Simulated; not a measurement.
**Lattice dynamics of BaO (Fm-3m)**

How does BaO (Fm-3m) vibrate, and is this structure a minimum?

Program: an electronic-structure code. Level of theory: DFT LDA, scalar-relativistic, plane waves, PAW. Results are calculated unless marked as measured.

Most raw output is cut from this account.

The database entry behind the starting cell differs from later determinations by our own check (about 0.7 % short), so it need not match the best structure at ambient conditions.

**1. Set-up**

It takes space group Fm-3m (No. 225, cubic). The conventional cell has a = 5.500 Å, b = 5.500 Å, c = 5.500 Å, α = 90.00°, β = 90.00°, γ = 90.00°. Nearest to Ba lie 6 O at 2.75 Å. O has 6 Ba at 2.75 Å nearest. Farther neighbours and most contacts between anions are not listed.

**2. Relaxation**

The cell and atoms are relaxed, since residual forces and stress would shift the frequencies.

input.yaml

```yaml
crystal:
  lattice:
    - [0.0, 2.75, 2.75]
    - [2.75, 0.0, 2.75]
    - [2.75, 2.75, 0.0]
  atoms:
    - { symbol: Ba, position: [0.0, 0.0, 0.0] }
    - { symbol: O, position: [0.5, 0.5, 0.5] }
kpoints:
  mp_grid: { grid: [8, 8, 8] }
hamiltonian:
  xc: lda
scf:
  occupations: { method: gaussian, width: 0.02 }
output:
  forces: true
  stress: true
  eigenvalues: true
relax:
  adjacent_minimum: "off"
  f_tol: 0.005
  max_steps: 80
  cell: { stress_tol: 0.05 }
```

Started as:

```bash
$ dft run input.yaml --threads 4 --pin off --max-ram 7168MiB --backend cpu --events-out ev --progress --plain --runs-dir out
```

It took 3.2 s on 4 threads of Arm Neoverse V1, shared host; peak memory 0.26 GiB.

Step by step:

| step | energy less that of the first step (eV) | largest force component (eV/Å) | pressure (GPa) | volume (Å³) |
| --- | --- | --- | --- | --- |
| 1 | 0.0000 | 0.0000 | -2.87 | 41.59 |
| 2 | 0.0425 | 0.0000 | 7.86 | 37.25 |
| 3 | -0.0161 | 0.0000 | -0.36 | 40.34 |
| 4 | -0.0168 | 0.0000 | 0.02 | 40.16 |
| 5* | -0.0136 | 0.0000 | -0.11 | 40.16 |
| 6 | -0.0137 | 0.0000 | 0.00 | 40.11 |
| 7* | -0.0137 | 0.0000 | -0.01 | 40.11 |

Relaxation steps marked * repeat the geometry before them on a plane-wave basis chosen anew for their cell, so energy and pressure can jump there. Relaxation step 2 was tried and not accepted.

Forces are held to the 48 operations that the run works with; a distortion that breaks them can't arise in this run.

| conventional cell, symmetrised | before | after | change |
| --- | --- | --- | --- |
| a (Å) | 5.500 | 5.434 | -1.2 % |
| b (Å) | 5.500 | 5.434 | -1.2 % |
| c (Å) | 5.500 | 5.434 | -1.2 % |
| volume (Å³/atom) | 20.80 | 20.06 | -3.6 % |

Final coordinates:

```xyz
2
Lattice="0.0000 2.7170 2.7170 2.7170 0.0000 2.7170 2.7170 2.7170 0.0000" Properties=species:S:1:pos:R:3 pbc="T T T"
Ba    0.0000    0.0000    0.0000
O     2.7170    2.7170    2.7170
```

This step gave:

```yaml
pressure: -0.006464 GPa
gap_on_the_k_mesh: 1.685 eV
volume_per_atom: 20.06 Å³
direct_gap_on_mesh: 1.685 eV
```

In this step the volume went from 20.80 to 20.06 Å³/atom.

**3. Relaxing to small forces for the phonons**

Phonons need a cell at rest on their own settings, so the relaxation is repeated with tight tolerances on forces and stress on the k mesh and occupations of the first response run.

input.yaml, the sections that differ from step 2:

```yaml
crystal:
  lattice:
    - [0.0, 2.7170090071, 2.7170090071]
    - [2.7170090071, 0.0, 2.7170090071]
    - [2.7170090071, 2.7170090071, 0.0]
  atoms:
    - { symbol: Ba, position: [0.0, 0.0, 0.0] }
    - { symbol: O, position: [0.5, 0.5, 0.5] }
scf:
  occupations: { method: fixed }
relax:
  adjacent_minimum: "off"
  f_tol: 0.001
  max_steps: 60
  cell: { stress_tol: 0.01 }
# kpoints, hamiltonian, output: as in step 2
```

Elapsed: 0.99 s, on 4 threads; peak memory 0.24 GiB.

Little changed from the start: no atom moved by 0.005 Å and no cell edge by 0.1 %.

Numbers from this step:

```
pressure : -0.006465 GPa
```

The forces vanish by symmetry and the pressure is -0.006 GPa, within the tolerances set. The cell now holds 20.06 Å³/atom.

**4. Zone-centre response**

The zone centre comes first: it holds the modes that light can see, as far as symmetry allows. The response to a homogeneous field gives the Born charges and the dielectric tensor.

input.yaml, the sections that differ from step 3:

```yaml
output:
  eigenvalues: true
phonons:
  method: dfpt
  dielectric: true
  rigid_motions: translations
# crystal, kpoints, hamiltonian, scf: as in step 3
# relax: removed
```

Wall time 4.6 s (4 threads); peak memory 0.3 GiB; 17 s of CPU time.

Numbers from this step:

```
sum-rule residual before enforcement                    : 8.00e-5 eV/Å²
miss of the charge sum rule                             : 2.59e-5 e
point group                                             : m-3m
highest optical mode at the zone centre (no LO-TO term) : 85.94 cm⁻¹
lowest optical zone-centre mode                         : 85.94 cm⁻¹
mean high-frequency dielectric constant                 : 4.281
largest Born charge (third of the trace)                : 2.798 e
mean static dielectric constant                         : 95.04
top of the zone-centre spectrum with the field          : 404.9 cm⁻¹
```

Without the LO-TO term. Patterns of degenerate modes are one choice out of their space. The modes at Γ (shares of kinetic energy by element, %):

| mode | frequency (cm⁻¹) | symmetry | Ba % | O % |
| --- | --- | --- | --- | --- |
| 1 | 0.0 | acoustic | 90 | 10 |
| 2 | 0.0 | acoustic | 90 | 10 |
| 3 | 0.0 | acoustic | 90 | 10 |
| 4 | 85.9 | T1u | 10 | 90 |
| 5 | 85.9 | T1u | 10 | 90 |
| 6 | 85.9 | T1u | 10 | 90 |

Displacements in mode 5 (85.9 cm⁻¹), the largest set to 1:
```
Ba1  0.00 -0.01 -0.12
O2   0.00  0.05  1.00
```

Optical modes at the zone centre, without and with the macroscopic field of the longitudinal modes; each column is sorted by frequency, so a row need not hold one and the same mode. Modes with and without the field, by row:

| rank among optical modes | no field (cm⁻¹) | q along (1, 0, 0) (cm⁻¹) |
| --- | --- | --- |
| 1 | 85.9 | 85.9 |
| 2 | 85.9 | 85.9 |
| 3 | 85.9 | 404.9 |

Born charge (rows field, columns displacement) (e), principal values of the symmetric part by kind of site:

| atom | atoms with these values | low | middle | high | mean |
| --- | --- | --- | --- | --- | --- |
| Ba1 | 1 | 2.80 | 2.80 | 2.80 | 2.80 |
| O2 | 1 | -2.80 | -2.80 | -2.80 | -2.80 |

In full for O2:

```
-2.80  0.00  0.00
 0.00 -2.80  0.00
 0.00  0.00 -2.80
```

High-frequency dielectric tensor:

```
4.28 0.00 0.00
0.00 4.28 0.00
0.00 0.00 4.28
```

Static dielectric tensor (ions relaxed, fixed cell):

```
95.04  0.00  0.00
 0.00 95.04  0.00
 0.00  0.00 95.04
```

Transverse modes. Infrared lines, with heights relative to the strongest:

| position (cm⁻¹) | label | relative intensity |
| --- | --- | --- |
| 86 | T1u | 100 |

Before it was imposed, the acoustic sum rule was missed by 8.0e-5 eV/Å² and the charge sum rule by 2.6e-5 e. Small misses are needed for a sound result but don't prove that mesh and cutoff are converged. The lowest optical mode is real, 85.9 cm⁻¹.

**5. The dispersion**

Stability and thermal properties need the whole zone. Linear response on a 4×4×4 q mesh gives force constants as far as a supercell of that size would, and the tensors from the zone-centre run are typed in so that the long-range dipole term is interpolated apart.

input.yaml, the sections that differ from step 4:

```yaml
phonons:
  method: dfpt
  qmesh: [4, 4, 4]
  temperatures: { t_max: 1000, t_step: 50 }
  qpath:
    path:
      - [[0.0, 0.0, 0.0], [0.5, 0.0, 0.5], [0.625, 0.25, 0.625]]
      - [[0.375, 0.375, 0.75], [0.0, 0.0, 0.0], [0.5, 0.5, 0.5], [0.5, 0.25, 0.75], [0.5, 0.0, 0.5]]
    npoints: 10
  non_analytic_term:
    high_frequency_dielectric_tensor: [[4.2809, 0.0, 0.0], [0.0, 4.2809, 0.0], [0.0, 0.0, 4.2809]]
    born_effective_charges:
      - { species: Ba, tensor: [[2.7982, 0.0, 0.0], [0.0, 2.7982, 0.0], [0.0, 0.0, 2.7982]] }
      - { species: O, tensor: [[-2.7982, 0.0, 0.0], [0.0, -2.7982, 0.0], [0.0, 0.0, -2.7982]] }
    source: "zone-centre run at this cell"
# crystal, kpoints, hamiltonian, scf, output: as in step 4
```

Wall time 62 s (4 threads); peak memory 0.81 GiB.

This step gave:

```yaml
sum_rule_residual_before_enforcement: 2.24e-5 eV/Å²
lowest_frequency_on_the_path: 0 cm⁻¹
highest_frequency_on_the_path_or_at_a_solved_wavevector: 404.9 cm⁻¹
mean_frequency: 158.1 cm⁻¹
debye_temperature_second_moment: 337 K
logarithmic_mean_frequency: 135.6 cm⁻¹
lowest_mode_on_the_q_mesh_acoustic_modes_at_gamma_apart: 47.03 cm⁻¹
zero_point_energy_per_atom: 29.41 meV
heat_capacity_at_300_k: 23.49 J/(mol atoms K)
vibrational_entropy_at_300_k: 36.42 J/(mol atoms K)
```

Frequencies (cm⁻¹) solved at each irreducible wavevector; negative means imaginary. Frequencies by wavevector, by row:

| q in reciprocal lattice units | star | mode 1 | mode 2 | mode 3 | mode 4 | mode 5 | mode 6 |
| --- | --- | --- | --- | --- | --- | --- | --- |
| 0 0 0 | 1 | 0 | 0 | 0 | 85.9 | 85.9 | 85.9 |
| 0 0 0.25 | 8 | 47 | 47 | 111.5 | 170.6 | 170.6 | 398.5 |
| 0 0 -0.5 | 4 | 61.9 | 61.9 | 162.5 | 221.6 | 221.6 | 389.5 |
| 0 0.25 0.25 | 6 | 58.3 | 58.3 | 114.8 | 129.2 | 129.2 | 337.9 |
| 0 0.25 -0.5 | 24 | 73.8 | 93.1 | 138.5 | 176.9 | 187.1 | 304.2 |
| 0 0.25 -0.25 | 12 | 61.7 | 92.5 | 135.4 | 163.7 | 207.5 | 353.8 |
| 0 -0.5 -0.5 | 3 | 72.2 | 72.2 | 118 | 118 | 131.6 | 155.1 |
| 0.25 -0.5 -0.25 | 6 | 98.4 | 115.4 | 115.4 | 154.9 | 154.9 | 263.9 |

Interpolated from a 4×4×4 q mesh, with the LO-TO term (at Γ the limit along the path; where Γ stands inside the path, tables give the limit on arrival). Phonon branches along the path, in cm⁻¹:

| point | branch 1 | branch 2 | branch 3 | branch 4 | branch 5 | branch 6 |
| --- | --- | --- | --- | --- | --- | --- |
| Γ | 0 | 0 | 0 | 86 | 86 | 405 |
| halfway | 58 | 58 | 115 | 129 | 129 | 338 |
| X | 72 | 72 | 118 | 118 | 132 | 155 |
| halfway | 78 | 92 | 131 | 132 | 159 | 172 |
| U | 78 | 116 | 125 | 166 | 168 | 259 |
| jump to K | 78 | 116 | 125 | 166 | 168 | 259 |
| halfway | 51 | 71 | 120 | 157 | 189 | 378 |
| Γ | 0 | 0 | 0 | 86 | 86 | 405 |
| halfway | 47 | 47 | 112 | 171 | 171 | 398 |
| L | 62 | 62 | 162 | 222 | 222 | 390 |
| halfway | 73 | 92 | 146 | 192 | 200 | 335 |
| W | 98 | 115 | 115 | 155 | 155 | 264 |
| halfway | 90 | 91 | 130 | 138 | 160 | 205 |
| X | 72 | 72 | 118 | 118 | 132 | 155 |

Tetrahedra on a 20×20×20 mesh, mean over bins of 5 cm-1. Interpolated from a 4×4×4 q mesh. Phonon density of states against wavenumber; read off at these points:

| wavenumber (cm⁻¹) | phonon density of states (1/cm⁻¹/cell) |
| --- | --- |
| 2 | 1.0e-5 |
| 18 | 6.3e-4 |
| 32 | 0.00352 |
| 42 | 0.00835 |
| 58 | 0.0254 |
| 72 | 0.0482 |
| 78 | 0.0515 |
| 88 | 0.029 |
| 102 | 0.0196 |
| 112 | 0.0160 |
| 128 | 0.0387 |
| 132 | 0.0623 |
| 142 | 0.0326 |
| 158 | 0.0324 |
| 162 | 0.0368 |
| 172 | 0.0280 |
| 182 | 0.0235 |
| 198 | 0.0223 |
| 212 | 0.0158 |
| 228 | 0.00153 |
| 238 | 0.00188 |
| 252 | 0.0026 |
| 268 | 0.00423 |
| 282 | 0.00439 |
| 298 | 0.00489 |
| 308 | 0.00522 |
| 322 | 0.00575 |
| 338 | 0.00639 |
| 352 | 0.00711 |
| 368 | 0.00785 |
| 378 | 0.00835 |
| 388 | 0.00888 |
| 392 | 0.00683 |
| 408 | 0 |

The partial phonon density of states has structure finer than the step of the table below, so its rows give means over 10 cm⁻¹, whole bins alone (the curve runs from -10 to 427 cm⁻¹). Peaks (cm⁻¹: height): Ba 75.1: 0.0478, 132.8: 0.0432; O 165.7: 0.0354, 366.2: 0.00879.

Phonopy on the run's constants, 19x19x19 mesh, Gaussian sigma 3.1 cm-1. Interpolated from a 4×4×4 q mesh. Table of partial phonon density of states by wavenumber; means over each step; values in 1/cm⁻¹/cell:

| wavenumber (cm⁻¹) | Ba | O |
| --- | --- | --- |
| 0 | 3.5e-5 | 2.7e-6 |
| 10 | 1.9e-4 | 1.5e-5 |
| 20 | 9.3e-4 | 5.8e-5 |
| 30 | 0.00293 | 1.1e-4 |
| 40 | 0.00703 | 1.4e-4 |
| 50 | 0.0154 | 2.1e-4 |
| 60 | 0.0322 | 3.1e-4 |
| 70 | 0.0454 | 8.1e-4 |
| 80 | 0.0412 | 0.00111 |
| 90 | 0.0264 | 8.1e-4 |
| 100 | 0.0195 | 0.00108 |
| 110 | 0.0150 | 0.00149 |
| 120 | 0.0138 | 0.00428 |
| 130 | 0.0354 | 0.0107 |
| 140 | 0.0249 | 0.0139 |
| 150 | 0.0117 | 0.0189 |
| 160 | 0.00449 | 0.0293 |
| 170 | 5.3e-4 | 0.0312 |
| 180 | 1.4e-4 | 0.0232 |
| 190 | 1.1e-4 | 0.0224 |
| 200 | 6.9e-5 | 0.0222 |
| 210 | 4.8e-5 | 0.0185 |
| 220 | 3.4e-5 | 0.00748 |
| 230 | 5.4e-5 | 0.00225 |
| 240 | 3.5e-5 | 0.00186 |
| 250 | 4.5e-5 | 0.00221 |
| 260 | 5.2e-5 | 0.00324 |
| 270 | 5.6e-5 | 0.00434 |
| 280 | 5.7e-5 | 0.00383 |
| 290 | 6.6e-5 | 0.00484 |
| 300 | 6.6e-5 | 0.00462 |
| 310 | 9.1e-5 | 0.00568 |
| 320 | 8.3e-5 | 0.00483 |
| 330 | 1.2e-4 | 0.00662 |
| 340 | 1.3e-4 | 0.00581 |
| 350 | 1.6e-4 | 0.00715 |
| 360 | 2.0e-4 | 0.00685 |
| 370 | 2.6e-4 | 0.00775 |
| 380 | 3.2e-4 | 0.00823 |
| 390 | 4.0e-4 | 0.00740 |
| 400 | 3.4e-4 | 0.00390 |
| 410 | 3.8e-5 | 3.7e-4 |
| 420 | 0 | 3.0e-7 |

Second derivatives of the energy by pair, one row for each kind of neighbour of each atom listed. Each entry sums the pair over the periodic images of the supercell that the q mesh stands for, and in a polar crystal it holds the long-range dipole part too. Force constants by pair, by row:

| atom | neighbour | distance (Å) | third of the trace (eV/Å²) | along the pair's line (eV/Å²) |
| --- | --- | --- | --- | --- |
| Ba1 | itself | 0 | 5.444 | – |
| Ba1 | O | 2.717 | -0.4462 | -0.2939 |
| Ba1 | Ba | 3.842 | -0.2127 | -1.589 |
| Ba1 | O | 4.706 | 0.0052 | 0.4257 |
| Ba1 | Ba | 5.434 | -0.0942 | -0.4949 |
| Ba1 | O | 6.075 | 0.0471 | 0.2981 |
| Ba1 | Ba | 6.655 | -0.0402 | -0.2067 |
| O2 | itself | 0 | 3.201 | – |
| O2 | Ba | 2.717 | -0.4462 | -0.2939 |
| O2 | O | 3.842 | 0.0666 | -0.6144 |
| O2 | Ba | 4.706 | 0.0052 | 0.4257 |
| O2 | O | 5.434 | -0.3367 | -0.9493 |
| O2 | Ba | 6.075 | 0.0471 | 0.2981 |
| O2 | O | 6.655 | -0.0212 | -0.1498 |

Harmonic thermodynamic functions per atom, from the density of states. Interpolated from a 4×4×4 q mesh. Thermodynamic functions, by row:

| T (K) | F_vib (meV/atom) | S (J/mol-atom/K) | C_V (J/mol-atom/K) |
| --- | --- | --- | --- |
| 0 | 29.41 | 0 | 0 |
| 50 | 28.66 | 4.673 | 8.824 |
| 100 | 23.91 | 13.57 | 16.69 |
| 200 | 2.3 | 27.18 | 21.97 |
| 300 | -30.93 | 36.42 | 23.49 |
| 400 | -72.39 | 43.28 | 24.1 |
| 500 | -120.1 | 48.69 | 24.39 |
| 600 | -173 | 53.15 | 24.56 |
| 700 | -230.1 | 56.95 | 24.66 |
| 800 | -290.9 | 60.24 | 24.72 |
| 900 | -354.8 | 63.16 | 24.77 |
| 1000 | -421.7 | 65.77 | 24.8 |

Harmonic mean-square displacement, third of the trace. Interpolated from a 4×4×4 q mesh. Mean square displacements, by row:

| T (K) | Ba1 U_eq (Å²) | O2 U_eq (Å²) |
| --- | --- | --- |
| 0 | 0.00149 | 0.00545 |
| 100 | 0.00326 | 0.00672 |
| 300 | 0.00903 | 0.01446 |
| 600 | 0.01792 | 0.02769 |

Symmetry leaves 8 wavevectors to solve. The lowest mode among them, the acoustic zeros apart, lies at q = (0, 0, 0.25) and is real, 47.0 cm⁻¹.

**6. The same by displaced supercells**

Finite displacements in a 2×2×2 supercell give force constants from forces alone. They are exact at the wavevectors that the supercell holds, where they check the linear-response result.

input.yaml: that of step 5 with these lines changed.

```diff
@@ -17,4 +17,4 @@
 phonons:
-  method: dfpt
-  qmesh: [4, 4, 4]
+  method: fd
+  supercell: [2, 2, 2]
   temperatures: { t_max: 1000, t_step: 50 }
```

The job ended after 21 s (4 threads; peak memory 0.9 GiB).

This step gave:

```
atoms in the supercell                                  : 16
sum-rule residual before enforcement                    : 1.22e-4 eV/Å²
highest optical mode at the zone centre (no LO-TO term) : 85.95 cm⁻¹
lowest optical zone-centre mode                         : 85.95 cm⁻¹
```

Interpolated from a 2×2×2 supercell, rough between the solved points, with the LO-TO term (at Γ the limit along the path; where Γ stands inside the path, tables give the limit on arrival). Phonon branches along the path, in cm⁻¹:

| point | branch 1 | branch 2 | branch 3 | branch 4 | branch 5 | branch 6 |
| --- | --- | --- | --- | --- | --- | --- |
| Γ | 0 | 0 | 0 | 86 | 86 | 405 |
| halfway | 64 | 64 | 106 | 170 | 170 | 335 |
| X | 72 | 72 | 118 | 118 | 132 | 155 |
| halfway | 73 | 92 | 127 | 134 | 151 | 163 |
| U | 71 | 114 | 127 | 149 | 189 | 223 |
| jump to K | 71 | 114 | 127 | 149 | 189 | 223 |
| halfway | 46 | 75 | 118 | 161 | 205 | 373 |
| Γ | 0 | 0 | 0 | 86 | 86 | 405 |
| halfway | 48 | 48 | 113 | 167 | 167 | 398 |
| L | 62 | 62 | 162 | 222 | 222 | 390 |
| halfway | 70 | 91 | 144 | 187 | 207 | 317 |
| W | 93 | 115 | 115 | 182 | 182 | 194 |
| halfway | 87 | 92 | 132 | 149 | 159 | 170 |
| X | 72 | 72 | 118 | 118 | 132 | 155 |

The phonon density of states has structure finer than the step of the table below, so its rows give means over 20 cm⁻¹, whole bins alone (the curve runs from 2.5 to 408 cm⁻¹). Peaks (cm⁻¹: height): 72.5: 0.0510, 132.5: 0.0603, 167.5: 0.0426.

Tetrahedra on a 20×20×20 mesh, mean over bins of 5 cm-1. Interpolated from a 2×2×2 supercell, rough between the solved points. Phonon density of states against wavenumber; means over each step:

wavenumber (cm⁻¹), phonon density of states (1/cm⁻¹/cell) and a bar:
```
       20     0.0009 
       40     0.0077 #####
       60     0.0350 ###########################
       80     0.0390 ##############################
      100     0.0207 ################
      120     0.0222 #################
      140     0.0327 #########################
      160     0.0293 ######################
      180     0.0300 #######################
      200     0.0251 ###################
      220     0.0142 ##########
      240     0.0032 ##
      260     0.0036 ##
      280     0.0041 ###
      300     0.0045 ###
      320     0.0051 ###
      340     0.0057 ####
      360     0.0065 ####
      380     0.0074 #####
```

At Γ the two methods differ by at most 0.0 cm⁻¹.

**7. What came out**

```yaml
space_group_after_relaxation_within_0p01_a: Fm-3m
volume_per_atom: 20.1 Å³
gap_on_the_k_mesh: 1.68 eV
highest_optical_mode_at_the_zone_centre_no_lo_to_term: 85.9 cm⁻¹
top_of_the_zone_centre_spectrum_with_the_field: 405 cm⁻¹
lowest_optical_zone_centre_mode: 85.9 cm⁻¹
mean_high_frequency_dielectric_constant: 4.28
mean_static_dielectric_constant: 95.0
largest_born_charge_third_of_the_trace: 2.80 e
lowest_mode_on_the_q_mesh_acoustic_modes_at_gamma_apart: 47.0 cm⁻¹
highest_frequency_on_the_path_or_at_a_solved_wavevector: 405 cm⁻¹
zero_point_energy_per_atom: 29.4 meV
heat_capacity_at_300_k: 23.5 J/(mol atoms K)
vibrational_entropy_at_300_k: 36.4 J/(mol atoms K)
debye_temperature_second_moment: 337 K
imaginary_modes_on_the_4x4x4_q_mesh: none
```

**Reading.** The structure is a minimum as far as tested: no mode is imaginary at the 8 irreducible wavevectors of the 4×4×4 mesh, and the softest away from the acoustic zeros lies at 47 cm⁻¹. Without the field, the optical modes at Γ form one degenerate level at 86 cm⁻¹. The highest mode in this list at Γ, 85.9 cm⁻¹, is mostly motion of O (90 % of the kinetic energy). With the macroscopic field of the longitudinal modes the top of the zone-centre spectrum lies at 405 cm⁻¹, against 86 cm⁻¹ without it. Lattice motion raises the mean dielectric constant from 4.281 to 95.04. The strongest infrared line is at 86 cm⁻¹. Finite displacements and linear response differ by 0.0 cm⁻¹ in the highest zone-centre mode. Spin-orbit coupling is left out, which can matter for the heavy elements here. These are harmonic frequencies at zero temperature: anharmonic shifts, linewidths and thermal expansion are left out.

[Logs are printed without paths, hosts, clocks, repeated set-up lines and the standing remarks that a program may print on its own settings, such as how far it seeks lower states.]

[Hosts, paths, dates, database ids (printed as entryN), source tags and the programs' standing remarks are cut or masked in the printed files.]
